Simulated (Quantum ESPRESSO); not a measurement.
# Mn2As: cost and accuracy of the k mesh, part 3 of 3

Aim: see how far moments and order energies of Mn2As move with the k mesh, and what each rung costs.

Quantum ESPRESSO 7.5; LDA; plane waves with GBRV 1.5 LDA potentials, no spin-orbit coupling (settings of the first rung).

So far, largest spin moment in the atom's sphere (μB): step 2 (rung 1, start ferro ++++) 3.11; step 8 (rung 4, start ferro ++++) 3.11; step 9 (rung 4, start antiferro ++--) 3.26; step 10 (rung 5, start ferro ++++) 3.11; step 11 (rung 5, start antiferro ++--) 3.26.

**12. What a mistake does**

One input was spoiled on purpose, to see how the program answers.

pw.in reads:

```
&CONTROL
  calculation = 'scf'
  prefix = 'pwscf'
  outdir = './tmp'
  pseudo_dir = './pseudo'
  disk_io = 'nowf'
  tprnfor = .true.
  tstress = .true.
/
&SYSTEM
  ibrav = 0
  nat = 6
  ntyp = 2
  input_dft = 'pbe96x'
  ecutwfc = 40
  ecutrho = 280
  nbnd = 53
  occupations = 'smearing'
  smearing = 'fd'
  degauss = 0.00999582
  nspin = 2
  starting_magnetization(1) = 0.2333
  starting_magnetization(2) = 0
/
&ELECTRONS
  conv_thr = 1.2d-08
  electron_maxstep = 60
  mixing_beta = 0.3
/
ATOMIC_SPECIES
Mn     54.9380 mn_lda_v1.5.uspp.F.UPF
As     74.9216 as_lda_v1.uspp.F.UPF
CELL_PARAMETERS angstrom
   3.7690000000    0.0000000000    0.0000000000
   0.0000000000    3.7690000000    0.0000000000
   0.0000000000    0.0000000000    6.2780000000
ATOMIC_POSITIONS crystal
Mn      0.0000000000    0.0000000000    0.0000000000
Mn      0.5000000000    0.5000000000    0.0000000000
Mn      0.5000000000    0.0000000000    0.6700000000
Mn      0.0000000000    0.5000000000    0.3300000000
As      0.5000000000    0.0000000000    0.2650000000
As      0.0000000000    0.5000000000    0.7350000000
K_POINTS automatic
10 10 6 0 0 0
```

On the command line:

```console
$ OMP_NUM_THREADS=1 mpirun -n 4 pw.x -nk 4 -in pw.in > pw.out
```

What it wrote:

```text
[banner, memory and clock lines left out]
Program PWSCF v.7.5 starts

     IMPORTANT: XC functional enforced from input :
     Exchange-correlation= PBE96X
                           (   0   0   3   4   0   0   0)
     Any further DFT definition will be discarded
     Please, verify this is what you really want

     Message from routine setup:
     using ibrav=0 with symmetry is DISCOURAGED, use correct ibrav instead

     bravais-lattice index     =            0
     lattice parameter (alat)  =       7.1224  a.u.
     unit-cell volume          =     601.8249 (a.u.)^3
     number of atoms/cell      =            6
     number of atomic types    =            2
     number of electrons       =        70.00
     number of Kohn-Sham states=           53
     kinetic-energy cutoff     =      40.0000  Ry
     charge density cutoff     =     280.0000  Ry
     scf convergence threshold =      1.2E-08
     mixing beta               =       0.3000
     number of iterations used =            8  plain     mixing
     Exchange-correlation= PBE96X
                           (   0   0   3   4   0   0   0)

     [... lines left out ...]
     PseudoPot. # 1 for Mn read from file:
     mn_lda_v1.5.uspp.F.UPF
     Pseudo is Ultrasoft + core correction, Zval = 15.0

     PseudoPot. # 2 for As read from file:
     as_lda_v1.uspp.F.UPF
     Pseudo is Ultrasoft + core correction, Zval =  5.0

     atomic species   valence    mass     pseudopotential
     Mn               15.00    54.93800     Mn( 1.00)
     As                5.00    74.92160     As( 1.00)

     Starting magnetic structure
     atomic species   magnetization
     Mn              0.233
     As              0.000

     16 Sym. Ops., with inversion, found ( 8 have fractional translation)

   Cartesian axes

     site n.     atom                  positions (alat units)
         1        Mn     tau(   1) = (   0.0000000   0.0000000   0.0000000  )
         2        Mn     tau(   2) = (   0.5000000   0.5000000   0.0000000  )
         3        Mn     tau(   3) = (   0.5000000   0.0000000   1.1160149  )
         4        Mn     tau(   4) = (   0.0000000   0.5000000   0.5496790  )
         5        As     tau(   5) = (   0.5000000   0.0000000   0.4414089  )
         6        As     tau(   6) = (   0.0000000   0.5000000   1.2242850  )

     number of k points=    84  Fermi-Dirac smearing, width (Ry)=  0.0100

     Dense  grid:    47547 G-vectors     FFT dimensions: (  40,  40,  64)

     Smooth grid:    20535 G-vectors     FFT dimensions: (  30,  30,  48)

     Check: negative core charge=   -0.000039
     Generating pointlists ...
     new r_m :   0.2751 (alat units)  1.9595 (a.u.) for type    1
     new r_m :   0.2751 (alat units)  1.9595 (a.u.) for type    2

     Initial potential from superposition of free atoms

     starting charge      67.9993, renormalised to      70.0000
     Starting wfcs are   60 randomized atomic wfcs

     Self-consistent Calculation

     iteration #  1     ecut=    40.00 Ry     beta= 0.30
     Davidson diagonalization with overlap
     ethr =  1.00E-02,  avg # of iterations =  5.6

     total energy              =    -755.03757389 Ry
     estimated scf accuracy    <      51.66316303 Ry

     total magnetization       =     0.12 Bohr mag/cell
     absolute magnetization    =     0.18 Bohr mag/cell

     [... further iterations left out ...]

     iteration # 18     ecut=    40.00 Ry     beta= 0.30
     Davidson diagonalization with overlap
     ethr =  2.64E-11,  avg # of iterations =  2.0

     Magnetic moment per site  (integrated on atomic sphere of radius R)
     atom   1 (R=0.275)  charge= 12.7574  magn=  0.0000
     atom   2 (R=0.275)  charge= 12.7574  magn=  0.0000
     atom   3 (R=0.275)  charge= 12.5387  magn=  0.0000
     atom   4 (R=0.275)  charge= 12.5387  magn=  0.0000
     atom   5 (R=0.275)  charge=  2.5038  magn= -0.0000
     atom   6 (R=0.275)  charge=  2.5038  magn= -0.0000

     End of self-consistent calculation

     Number of k-points >= 100: set verbosity='high' to print the bands.

     the Fermi energy is    28.3149 ev

!    total energy              =    -763.69997310 Ry
     estimated scf accuracy    <          2.2E-09 Ry
     smearing contrib. (-TS)   =      -0.03680807 Ry
     internal energy E=F+TS    =    -763.66316503 Ry

     The total energy is F=E-TS. E is the sum of the following terms:
     one-electron contribution =    -462.38368850 Ry
     hartree contribution      =     235.21772655 Ry
     xc contribution           =      -2.17878653 Ry
     ewald contribution        =    -534.31841654 Ry

     total magnetization       =     0.00 Bohr mag/cell
     absolute magnetization    =     0.00 Bohr mag/cell

     convergence has been achieved in  18 iterations

     Forces acting on atoms (cartesian axes, Ry/au):

     atom    1 type  1   force =     0.00000000    0.00000000    0.00000000
     atom    2 type  1   force =     0.00000000    0.00000000    0.00000000
     atom    3 type  1   force =     0.00000000    0.00000000   -0.05591374
     atom    4 type  1   force =     0.00000000    0.00000000    0.05591374
     atom    5 type  2   force =     0.00000000    0.00000000    0.17956576
     atom    6 type  2   force =     0.00000000    0.00000000   -0.17956576

     Total force =     0.265971     Total SCF correction =     0.000077

     Computing stress (Cartesian axis) and pressure

          total   stress  (Ry/bohr**3)                   (kbar)     P=     1274.67
   0.00888788   0.00000000   0.00000000         1307.45        0.00        0.00
   0.00000000   0.00888788   0.00000000            0.00     1307.45        0.00
   0.00000000   0.00000000   0.00821938            0.00        0.00     1209.11
```

It took 2.5 min on 4 MPI ranks of Arm Neoverse V2, shared host; peak memory 0.81 GiB; 10 min of CPU time.

Convergence was reached, yet the input spoils the result.

The fault in the input: a mistyped functional, which the program reads as gradient terms without local exchange and correlation.

Side by side:

| quantity | this run | same start on sound input | difference |
| --- | --- | --- | --- |
| largest moment (μB) | 0 | 3.1135 | -3.11 |
| magnetization (μB) | 0 | 10.269 | -10.3 |
| absolute magnetization (μB) | 0 | 10.789 | -10.8 |

The two runs differ clearly in the largest moment: 0 μB against 3.11 μB.

**13. The rungs together**

Ferrimagnetic means that a moment over 0.15 μB on a transition or rare-earth metal, induced ones included, opposes the net moment. Ladder, by row:

```csv
rung,mesh,state from the first start,state from the second start,second less first (meV a seeded atom),"moment, first (μB)","moment, second (μB)",CPU time (s)
1,2x2x2,ferromagnetic,ferrimagnetic,-48.3,3.113,3.161,117.3
2,4x4x2,ferromagnetic,ferrimagnetic,-67.26,3.068,3.275,174.2
3,6x6x6,ferromagnetic,ferrimagnetic,-73.94,3.119,3.257,491.2
4,8x8x4,ferromagnetic,ferrimagnetic,-73.83,3.112,3.26,544.7
5,10x10x6,ferromagnetic,ferrimagnetic,-73.9,3.114,3.258,964.7
```

**14. What came out**

| Quantity | Value |
| --- | --- |
| range of the largest moment, first start | 3.07 to 3.12 μB; second start 3.16 to 3.27 μB |
| range of CPU time | 2 min to 16 min |
| range of the energy difference | -73.9 to -48.3 meV a seeded atom |
| first rung that agrees with the last (margins below) | 3 |

What this shows: From rung 3 on the states are those of the last rung, the moments stay within 0.05 μB of it and the difference within 3.7 meV; rung 3 took 51 % of its CPU time. Energies are free energies at an electronic temperature of 1580 K, which lowers moments and differences where the moments are itinerant.

[Logs and program files are shortened in this print: banners, set-up blocks, solver, clock and traceback lines can be left out without a mark of their own.]

[Logs are printed without paths, hosts, clocks, repeated set-up lines and the standing remarks that a program may print on its own settings, such as how far it seeks lower states.]

[Hosts, paths, dates, database ids (printed as entryN), source tags and the programs' standing remarks are cut or masked in the printed files.]

[Where a cell is said to come from a database of computed structures, the database is the Materials Project.]
